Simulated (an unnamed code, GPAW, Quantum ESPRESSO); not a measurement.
# Angle-resolved view of bilayer T-SnO2

How far below the vacuum do the levels of bilayer T-SnO2 lie, and where along the normal do they sit? Spin–orbit coupling is left out of the bands unless a step names it.

Method: DFT, LDA, plane-wave PAW, default files, scalar-relativistic, in the first sound run; inputs show where later runs differ, in the unnamed code, Quantum ESPRESSO 7.5 and GPAW 26.7.0.

Report form: the programs' logs are mostly left out.

### Step 1. The structure

The structure is trigonal, space group R-3m (No. 166). Conventional cell: a = 3.234 Å, b = 3.234 Å, c = 14.402 Å, α = 90.00°, β = 90.00°, γ = 120.00°. Nearest to Sn lie 6 O at 2.13 Å. Nearest to O lie 3 Sn at 2.13 Å. Farther neighbours and most contacts between anions are not listed.

### Step 2. The crystal that the slab is cut from

The crystal itself, as given and without relaxation, is the reference for what the surface changes.

The input, input.yaml:

```yaml
crystal:
  lattice:
    - [1.6170930752, 0.9336291223, 4.800592584]
    - [-1.6170930752, 0.9336291223, 4.800592584]
    - [0.0, -1.8672582446, 4.800592584]
  atoms:
    - { symbol: Sn, position: [0.5, 0.5, 0.5] }
    - { symbol: O, position: [0.76283, 0.76283, 0.76283] }
    - { symbol: O, position: [0.23717, 0.23717, 0.23717] }
kpoints:
  mp_grid: { grid: [10, 10, 10] }
scf:
  occupations: { method: fermi_dirac, width: 0.02 }
  n_extra_bands: 12
hamiltonian:
  xc: lda
  pseudopotentials: { kind: paw }
output:
  forces: true
  stress: true
  efg: { contact_densities: true }
  dos:
    projected: true
    de: 0.05
    e_range: [-30, 12]
    nscf_kmesh: { grid: [14, 14, 14] }
```

Command:

```bash
$ dft run input.yaml --threads 4 --pin off --max-ram 12288MiB --backend cpu --events-out ev --progress --plain --runs-dir out
```

Run time: 4.2 s. Hardware: 4 threads of Intel Xeon Platinum 8559C (Emerald Rapids), shared host; peak memory 0.48 GiB.

Numbers from this step:

| Quantity | Value |
| --- | --- |
| free energy | -6989.4754 eV |
| Fermi energy | 6.632 eV |
| symmetry operations | 12 |
| pressure | -9.137 GPa |
| gap on the k-mesh | 1.770 eV |
| zero of energy | valence-band maximum |
| share of occupied states in no projected shell | 0.0049 of the occupied states in the window |

Simulated valence spectra by photon energy, shown to 13 eV, since a deeper line would dwarf them at some energies; the 100 % can be that line's tail at the edge; this run's widths, added to any smearing of the DOS itself: Gaussian 0.2 eV, Lorentzian 0.1 eV plus 0.08 an eV of depth. Table of intensity by binding energy, zero at the valence-band maximum; values in % of the maximum within 13 eV:

```tsv
binding energy (eV)	21.2 eV	60 eV	250 eV	1486.7 eV	5414.7 eV
-1	1.49	2.15	2.14	6.48	3.46
0	53.0	52.1	52.6	47.8	15.9
1	38.5	38.9	39.6	47.1	21.0
2	30.3	30.0	31.8	45.1	29.3
3	33.6	33.1	36.4	61.0	46.9
4	29.1	29.3	35.4	76.1	68.8
5	7.46	9.22	12.9	42.2	47.3
6	10.4	12.5	17.3	63.4	86.6
7	3.02	5.02	6.13	27.5	29.5
8	0.782	3.06	3.23	18.9	12.7
9	0.403	3.14	3.20	20.7	11.9
10	0.258	3.64	3.73	24.9	13.5
11	0.182	4.51	4.75	31.7	16.9
12	-	5.93	6.63	43.1	23.0
```

Recipe: projected DOS times atomic cross section and asymmetry factor (unpolarised light, 45° from the beam), occupied states only, Fermi edge at 300 K, a Lorentzian width of 0.1 eV growing by 0.08 eV per eV of binding energy, and a resolution of 0.2 eV. Curves are cut 10 eV under the photon energy, above any shell that the free atom's threshold puts out of reach, or at the lower edge of the window: 11.2 eV at 21.2 eV, 21.9 eV at 60 eV, 21.9 eV at 250 eV, 21.9 eV at 1486.7 eV and 21.9 eV at 5414.7 eV. Matrix elements of the solid and inelastic losses aren't modelled, nor non-dipole terms, which matter above 3 keV.

How the area divides among the shells (%):

```tsv
shell	21.2 eV	60 eV	250 eV	1486.7 eV	5414.7 eV
Sn 5s	0.0	0.1	0.7	1.3	5.3
Sn 5p	1.8	0.1	0.6	1.2	3.5
Sn 4d	0.0	81.0	65.5	88.4	81.9
O 2s	0.0	2.4	15.0	7.3	8.7
O 2p	98.2	16.4	18.2	1.7	0.6
```

### Step 3. Relaxation

System of this step: SnO2. The cell holds 6 atoms: 4 O and 2 Sn. Cell: a = 3.234 Å, b = 3.234 Å, c = 21.831 Å, α = 90.0°, β = 90.0°, γ = 120.0°. It derives from SnO2. How the cell was made: sheets cut from a layered crystal; 2 sheets. Regions: L1, 1 atom (1 O); L2, 1 atom (1 Sn); L3, 1 atom (1 O); mid, 1 atom (1 O); rest, 2 atoms (1 Sn and 1 O). Vacuum lies along c.

Levels and vacuum steps follow bond lengths, so the atoms are relaxed first. A dispersion term is on, which sets the spacing of the sheets. Its parameters are those fitted for PBE, a rough choice beside LDA, which binds strongly by itself.

The input, input.yaml:

```yaml
crystal:
  lattice:
    - [3.23418615, 0.0, 0.0]
    - [-1.617093075, 2.800887367, 0.0]
    - [0.0, 0.0, 21.8313392589]
  atoms:
    - { symbol: O, position: [0.666666667, 0.333333333, 0.656457173] }
    - { symbol: Sn, position: [0.0, 1.0, 0.609947276] }
    - { symbol: O, position: [0.333333333, 0.666666667, 0.56343738] }
    - { symbol: O, position: [0.0, 0.0, 0.43656262] }
    - { symbol: Sn, position: [0.333333333, 0.666666667, 0.390052724] }
    - { symbol: O, position: [0.666666667, 0.333333333, 0.343542827] }
kpoints:
  mp_grid: { grid: [6, 6, 1] }
scf:
  occupations: { method: fermi_dirac, width: 0.02 }
  n_extra_bands: 8
hamiltonian:
  xc: lda
  pseudopotentials: { kind: paw }
  dispersion: d3bj
output:
  forces: true
  write_potential: true
  volumetric_format: []
relax:
  f_tol: 0.03
  max_steps: 45
```

Wall time 3.1 s (4 threads); peak memory 0.55 GiB.

Step by step:

```tsv
step	energy less that of the first step (eV)	largest force component (eV/Å)
1	0.0000	0.7510
2	-0.1526	0.1143
3	-0.2587	0.1491
4	-0.2922	0.2819
5	-0.2997	0.0730
6	-0.3000	0.0013
```

The run keeps the 12 symmetry operations that it works with, so distortions that break them were not tested.

The atoms that moved most (Å):

```tsv
atom	dx	dy	dz	length
O6	0.000	0.000	0.549	0.549
O1	0.000	0.000	-0.549	0.549
Sn2	0.000	0.000	-0.492	0.492
Sn5	0.000	0.000	0.492	0.492
O3	0.000	0.000	-0.409	0.409
O4	0.000	0.000	0.409	0.409
```

Final coordinates:

```cif
data_structure
_symmetry_space_group_name_H-M 'P 1'
_symmetry_Int_Tables_number 1
_cell_length_a 3.2342
_cell_length_b 3.2342
_cell_length_c 21.8313
_cell_angle_alpha 90.000
_cell_angle_beta 90.000
_cell_angle_gamma 120.000
_cell_volume 197.76
loop_
_atom_site_label
_atom_site_type_symbol
_atom_site_fract_x
_atom_site_fract_y
_atom_site_fract_z
_atom_site_occupancy
O1 O 0.66667 0.33333 0.63133 1
Sn2 Sn 0.00000 0.00000 0.58740 1
O3 O 0.33333 0.66667 0.54471 1
O4 O 0.00000 0.00000 0.45529 1
Sn5 Sn 0.33333 0.66667 0.41260 1
O6 O 0.66667 0.33333 0.36867 1
```

A gap read on the k-mesh alone can miss the band edges.

This step gave:

```yaml
free_energy: -13980.0197 eV
fermi_energy: -1.057 eV
gap_on_the_k_mesh: 2.062 eV
ionisation_potential_upper_face: 8.339 eV
upper_vacuum_level_less_the_lowest_empty_level_kohn_sham_affinity: 6.277 eV
ionisation_potential_lower_face: 8.339 eV
```

Moves this large partly reflect the lattice, which isn't this functional's own: the parent crystal stands at -9.1 GPa.

### Step 4. Bands by layer

This is the main run. States are solved along the surface zone's path and weighed by where they lie along the normal, since photoemission sees the top layers.

The input, input.yaml:

```yaml
crystal:
  lattice:
    - [3.2341861503, 0.0, 0.0]
    - [-1.6170930752, 2.8008873667, 0.0]
    - [0.0, 0.0, 21.8313392589]
  atoms:
    - { symbol: O, position: [0.6666666667, 0.3333333333, 0.6313321546] }
    - { symbol: Sn, position: [0.0, 1.0, 0.5874009811] }
    - { symbol: O, position: [0.3333333333, 0.6666666667, 0.544709924] }
    - { symbol: O, position: [0.0, 0.0, 0.455290076] }
    - { symbol: Sn, position: [0.3333333333, 0.6666666667, 0.4125990189] }
    - { symbol: O, position: [0.6666666667, 0.3333333333, 0.3686678454] }
kpoints:
  mp_grid: { grid: [12, 12, 1] }
scf:
  occupations: { method: fermi_dirac, width: 0.02 }
  n_extra_bands: 8
hamiltonian:
  xc: lda
  pseudopotentials: { kind: paw }
output:
  forces: true
  write_potential: true
  volumetric_format: []
  efg: { contact_densities: true }
  dos:
    projected: true
    de: 0.05
    e_range: [-30, 12]
    method: { smearing: { sigma: 0.12, scheme: gaussian } }
  eigenstates:
    kpoints:
      - [0.33333333, 0.33333333, 0.0]
      - [0.31666667, 0.31666667, 0.0]
      - [0.3, 0.3, 0.0]
      - [0.28333333, 0.28333333, 0.0]
      - [0.26666667, 0.26666667, 0.0]
      - [0.25, 0.25, 0.0]
      # [... 40 more points ...]
      - [0.36666667, 0.26666667, 0.0]
      - [0.35, 0.3, 0.0]
    e_range: [-8.0, 6.0]
    unfold:
      supercell_matrix: [[1, 0, 0], [0, 1, 0], [0, 0, 1]]
      layers:
        axis: 3
        edges: [0.185445, 0.427375, 0.558607, 0.558707, 0.814555]
```

Elapsed: 4.1 s, on 4 threads; peak memory 0.65 GiB; 14 s of CPU time.

This step gave:

```
free energy                                                         : -13979.0134 eV
Fermi energy                                                        : -1.047 eV
ionisation potential, upper face                                    : 8.340 eV
upper vacuum level less the lowest empty level (Kohn–Sham affinity) : 6.278 eV
ionisation potential, lower face                                    : 8.340 eV
```

A(k,E), total over k along the path and E. Zero: valence-band maximum.

Values in eV⁻¹, 12 rows by 16 columns, each cell a mean:
```
0.05 0.07 0.17 1.17 1.02 0.22 0.15 0.16 0.54 1.44 0.99 0.55 0.51 0.23 0.08 0.05
0.03 0.04 0.05 0.10 0.84 1.03 0.89 0.92 1.12 0.38 0.08 0.06 0.06 0.05 0.04 0.03
0.04 0.04 0.05 0.05 0.13 0.77 0.71 0.86 0.36 0.07 0.05 0.05 0.05 0.05 0.04 0.04
0.07 0.08 0.08 0.08 0.09 0.15 0.44 0.24 0.11 0.09 0.08 0.08 0.08 0.08 0.08 0.07
0.39 0.40 0.42 0.42 0.37 0.28 0.23 0.25 0.32 0.34 0.34 0.37 0.39 0.43 0.42 0.39
3.25 2.91 2.55 2.48 2.41 2.19 1.74 2.03 2.66 2.99 3.20 3.20 3.05 2.90 3.10 3.25
0.35 0.79 1.85 2.75 3.11 4.10 6.18 5.04 2.84 1.83 1.56 1.75 2.08 1.77 0.88 0.34
1.15 1.70 1.40 1.28 2.12 2.96 1.71 2.46 3.13 2.31 1.26 0.75 0.51 0.88 1.28 1.10
1.98 1.60 1.80 1.91 1.76 0.86 1.24 1.00 1.09 1.95 2.22 1.80 1.62 1.52 1.71 2.07
2.57 2.17 1.66 1.20 1.39 1.46 0.82 1.12 1.59 1.02 1.29 1.64 1.51 1.79 2.22 2.53
0.23 0.39 0.51 1.29 0.73 0.12 0.08 0.09 0.32 1.26 0.80 0.54 0.80 0.65 0.33 0.22
0.12 0.70 1.48 0.60 0.08 0.04 0.04 0.04 0.06 0.25 1.18 1.23 0.86 0.79 0.45 0.11
```
Columns: k along the path (Å⁻¹) from 0 to 3.06; rows upwards: E (eV) from -6.63 to 4.92.

A(k,E), top over k along the path and E. Zero: valence-band maximum.

Values in eV⁻¹, 12 rows by 16 columns, each cell a mean:
```
0.02 0.02 0.06 0.40 0.37 0.08 0.05 0.05 0.20 0.51 0.34 0.18 0.16 0.08 0.03 0.02
0.01 0.01 0.02 0.04 0.29 0.37 0.31 0.33 0.40 0.13 0.03 0.02 0.02 0.02 0.01 0.01
0.01 0.01 0.01 0.02 0.04 0.27 0.26 0.31 0.13 0.02 0.02 0.02 0.02 0.01 0.01 0.01
0.02 0.02 0.02 0.03 0.03 0.05 0.16 0.09 0.03 0.03 0.03 0.03 0.03 0.03 0.02 0.02
0.13 0.13 0.13 0.13 0.11 0.09 0.08 0.08 0.10 0.10 0.11 0.12 0.13 0.14 0.14 0.13
1.04 0.94 0.84 0.80 0.77 0.71 0.61 0.67 0.83 0.94 1.01 1.04 1.01 0.95 1.00 1.05
0.11 0.25 0.59 0.89 1.04 1.41 2.01 1.70 0.99 0.63 0.54 0.56 0.64 0.56 0.29 0.11
0.37 0.54 0.44 0.43 0.69 0.83 0.41 0.63 0.96 0.76 0.41 0.24 0.16 0.28 0.40 0.36
0.63 0.54 0.57 0.58 0.49 0.24 0.39 0.30 0.28 0.58 0.69 0.56 0.51 0.49 0.56 0.66
0.81 0.66 0.52 0.35 0.44 0.44 0.24 0.34 0.50 0.31 0.39 0.52 0.48 0.56 0.68 0.80
0.07 0.12 0.16 0.42 0.22 0.04 0.02 0.03 0.09 0.40 0.27 0.17 0.25 0.21 0.10 0.07
0.04 0.23 0.48 0.18 0.02 0.01 0.01 0.01 0.02 0.07 0.37 0.41 0.30 0.27 0.15 0.04
```
Columns: k along the path (Å⁻¹) from 0 to 3.06; rows upwards: E (eV) from -6.63 to 4.92.

A(k,E), middle over k along the path and E. Zero: valence-band maximum.

Ten even steps from '_' (0.01 eV⁻¹) to '@' (3.12 eV⁻¹), each cell a mean:
```
____________::..__________________..::..........____________
______________....______________....________________________
________________........__........__________________________
__________________..__________..____________________________
____________________..______..______________________________
______________________......________________________________
____________________________________________________________
____________________________________________________________
____________________________________________________________
--====------::::::::....__....::::::::::::::::::::::--------
----::::::::----------::::::--========++++========----==----
____....::::::--====++******==----::::::::::------::..______
______..::----::::::--%%@@%%==::....____......::......______
____..::::......::==**==::==**++--::......________........__
--::::........::----::______..----==--....__________..::::::
........::::--::::..__......__..::::------::::::............
----------::::::....----::----....::::::::::::::::::--------
----::....::......::..______..::::....::::......::::--------
__........____..::______________......____..::::::......____
__________......__________________......____________________
________..::..______________________......__________________
______::::..__________________________................______
```
Columns: k along the path (Å⁻¹) from 0 to 3.06; rows upwards: E (eV) from -6.63 to 4.92.

Peaks of A(k,E) at the labelled points: for each region the eleven nearest the zero at most, each over 6 % of that point's highest, and the highest may be left out; weight and spread sum the levels within three half widths or 0.3 eV, so near peaks share levels. Peaks of the spectral function, the first 40 of 64 rows:

```tsv
point	weight on	E (eV)	A (1/eV)	weight near the peak	rms spread of levels (eV)
K	total	-4.35	2.889	3	0.174
K	total	-3.99	4.944	4	0.257
K	total	-3.65	3.026	3	0.168
K	total	-2.81	4.424	2	0
K	total	-0.37	6.338	4	0.136
K	top	-3.99	1.788	1.245	0.226
K	top	-3.67	0.905	1.032	0.157
K	top	-2.81	1.443	0.653	0
K	top	-0.37	1.954	1.291	0.145
K	middle	-4.35	1.566	1.156	0.184
K	middle	-3.99	1.495	1.672	0.3
K	middle	-3.65	1.379	1.04	0.178
K	middle	-2.81	1.656	0.745	0
K	middle	-0.35	2.768	1.578	0.114
Γ	total	-3.83	2.482	2	0.192
Γ	total	-3.47	2.522	2	0.192
Γ	total	-1.77	6.131	5	0.156
Γ	total	-1.49	7.435	9	0.295
Γ	total	-1.09	8.888	6	0.182
Γ	total	-0.37	2.655	1	0
Γ	total	2.07	2.202	1	0
Γ	total	3.39	2.183	1	0
Γ	top	-3.83	0.726	0.616	0.191
Γ	top	-3.47	0.813	0.616	0.191
Γ	top	-1.47	2.256	2.767	0.268
Γ	top	-1.09	3.262	2.082	0.17
Γ	top	-0.37	0.961	0.368	0
Γ	top	2.07	0.831	0.379	0
Γ	top	3.39	0.766	0.351	0
Γ	middle	-3.85	1.144	0.845	0.19
Γ	middle	-3.47	0.977	0.845	0.19
Γ	middle	-1.79	3.743	2.708	0.16
Γ	middle	-1.49	3.218	3.78	0.303
Γ	middle	-1.07	2.601	1.993	0.201
Γ	middle	-0.37	0.824	0.299	0
Γ	middle	2.07	0.631	0.283	0
Γ	middle	3.39	0.808	0.37	0
M	total	-6.45	2.172	1	0
M	total	-4.85	2.363	1	0
M	total	-4.31	2.468	1	0
```

The DOS has structure finer than the step of the table below, so its rows give means over 1 eV, whole bins alone (the curve runs from -22.4 to 9.39 eV). Peaks (eV: height): total -19.6: 39.2, -15.0: 6.62, -0.4: 8.64; O 2p -3.6: 4.15, -2.0: 4.19, -0.4: 8.43, 0.0: 7.41; Sn 5p 7.7: 1.60, 7.9: 1.58, 8.6: 1.87, 9.3: 1.51; Sn 5s -6.9: 1.15, -6.5: 1.12, 5.1: 1.31, 5.5: 1.61; O 2s -20.4: 1.29, -16.8: 2.14, -15.0: 5.01.

The DOS by E, zero at the valence-band maximum; means over each step; values in states/eV/cell:

```tsv
E (eV)	total	O 2p	Sn 5p	Sn 5s	O 2s	Sn 4d
-21	0.917	0.00920	0.00686	0.00512	0.150	0.745
-20	15.1	0.158	0.0988	0.0413	0.592	14.2
-19	3.98	0.00944	0.00489	6.6e-4	0.00455	3.96
-18	0.924	0.0138	0.115	0.165	0.507	0.120
-17	2.31	0.0395	0.477	0.137	1.49	0.152
-16	1.34	0.0135	0.221	0.00975	0.967	0.118
-15	3.43	0.0238	0.217	0.0512	2.61	0.517
-14	0.00290	2.0e-5	3.3e-5	1.1e-4	0.00221	5.2e-4
-13	0	0	0	0	0	0
-12	0	0	0	0	0	0
-11	0	0	0	0	0	0
-10	0	0	0	0	0	0
-9	0	0	0	0	0	0
-8	0	0	0	0	0	0
-7	1.45	0.787	0.00400	0.597	0.0523	0.00567
-6	1.33	0.721	0.00563	0.488	0.104	0.00534
-5	1.64	1.07	0.218	0.219	0.120	0.00646
-4	3.93	2.88	0.666	0.103	0.211	0.0241
-3	2.90	2.34	0.416	0.0137	0.0834	0.0175
-2	3.22	2.79	0.294	0.0129	0.0705	0.0209
-1	5.32	5.05	0.0960	0.00404	0.0366	0.0576
0	4.21	4.09	0.0188	0.00792	0.0126	0.0285
1	0	0	0	0	0	0
2	0.0594	0.0171	0.00159	0.0285	0.0108	1.1e-4
3	0.222	0.0769	0.0125	0.0928	0.0351	3.3e-4
4	0.579	0.227	0.0343	0.236	0.0679	7.6e-4
5	1.91	0.795	0.0344	0.899	0.0878	0.00193
6	1.66	0.600	0.277	0.641	0.0643	0.00108
7	1.43	0.135	1.02	0.0209	0.185	0.00113
8	1.96	0.180	1.14	0.0235	0.154	0.00105
```

Simulated valence spectra by photon energy, shown to 13 eV, since a deeper line would dwarf them at some energies; the 100 % can be that line's tail at the edge; this run's widths, added to any smearing of the DOS itself: Gaussian 0.45 eV, Lorentzian 0.05 eV plus 0.08 an eV of depth. Table of intensity by binding energy, zero at the valence-band maximum; values in % of the maximum within 13 eV:

```tsv
binding energy (eV)	21.2 eV	100 eV	250 eV	1486.7 eV	8047.8 eV
-1	1.39	1.59	2.20	7.95	2.47
0	69.3	68.9	69.2	62.6	12.5
1	78.1	78.7	80.2	88.2	20.9
2	43.2	43.3	46.0	64.1	27.1
3	38.0	37.9	42.0	71.5	36.6
4	40.1	41.0	48.2	99.0	61.8
5	15.8	17.2	22.4	62.1	51.4
6	11.2	13.4	19.1	69.5	76.7
7	10.3	12.1	17.3	69.1	81.4
8	1.64	2.49	4.92	27.9	15.6
9	0.649	1.56	4.11	27.7	10.00
10	0.379	1.52	4.63	32.8	10.2
11	0.256	1.78	5.85	41.7	12.2
12	-	2.43	8.17	56.7	16.4
```

Maxima picked by a test of local sharpness, so broad peaks and shoulders can be missing; peaks within 0.45 eV of a curve's cut are left out. Valence peaks, by row:

```tsv
photon energy (eV)	binding energy (eV)	height (% of the maximum within 13 eV)	main shell	its share (%)
21.2	6.533	13.13	O 2p	99.3
21.2	3.633	45.17	O 2p	95.29
21.2	1.883	43.66	O 2p	97.78
21.2	0.4328	100	O 2p	99.84
100	19.68	70.74	Sn 4d	92.61
100	15.13	25.39	O 2s	78.49
100	6.533	15.47	O 2p	82.51
100	3.633	45.49	O 2p	92.83
100	0.4328	100	O 2p	98.87
250	19.68	315.4	Sn 4d	95.9
250	15.18	78.71	O 2s	69.39
250	6.533	21.85	O 2p	56.96
250	3.683	51.99	O 2p	78.62
250	1.933	46.37	O 2p	87.91
250	0.4328	100	O 2p	95.48
1487	19.68	3038	Sn 4d	98.6
1487	15.18	411.3	Sn 4d	55.3
1487	6.583	82.81	Sn 5s	55.85
1487	3.833	100	Sn 5p	27.8
1487	2.033	64.24	O 2p	34.56
1487	0.6328	93.49	O 2p	53.85
8048	19.68	718.4	Sn 4d	96.91
8048	15.18	135.1	O 2s	50.11
8048	6.583	100	Sn 5s	89.98
8048	4.283	63.15	Sn 5p	41.27
```

The planar mean, electrostatic potential oscillates, so the rows of the table below give means over windows of 1 Å about each position, cut where the curve ends. Its maxima inside the range that stand out by 2 % of the span (Å: eV): 9.0: -0.860, 10.9: 6.59, 12.8: -0.860. Its minima: 8.3: -7.91, 9.8: -8.18, 12.1: -8.18, 13.5: -7.91.

From the valence-band maximum. Planar mean, electrostatic potential against z; means over each step:

z (Å), planar mean, electrostatic potential (eV) and a bar from the least value:
```
        0       8.34 ##############################
        1       8.34 ##############################
        2       8.34 ##############################
        3       8.34 ##############################
        4       8.34 ##############################
        5       8.34 ##############################
        6       8.31 ##############################
        7       7.22 ############################
        8      -3.72 ###
        9      -3.04 #####
       10      -4.01 ###
       11       5.15 #######################
       12      -5.30 
       13      -3.34 ####
       14      -1.67 ########
       15       7.76 #############################
       16       8.32 ##############################
       17       8.34 ##############################
       18       8.34 ##############################
       19       8.34 ##############################
       20       8.34 ##############################
       21       8.34 ##############################
```

(Part 1 of 3 ends here.)

[Logs are printed without paths, hosts, clocks, repeated set-up lines and the standing remarks that a program may print on its own settings, such as how far it seeks lower states.]

[Hosts, paths, dates, database ids (printed as entryN), source tags and the programs' standing remarks are cut or masked in the printed files.]

[Maps of the electrostatic potential energy from the unnamed code leave out the sawtooth potential of an applied field or a dipole correction, so their vacuum need not be flat; work functions include it.]
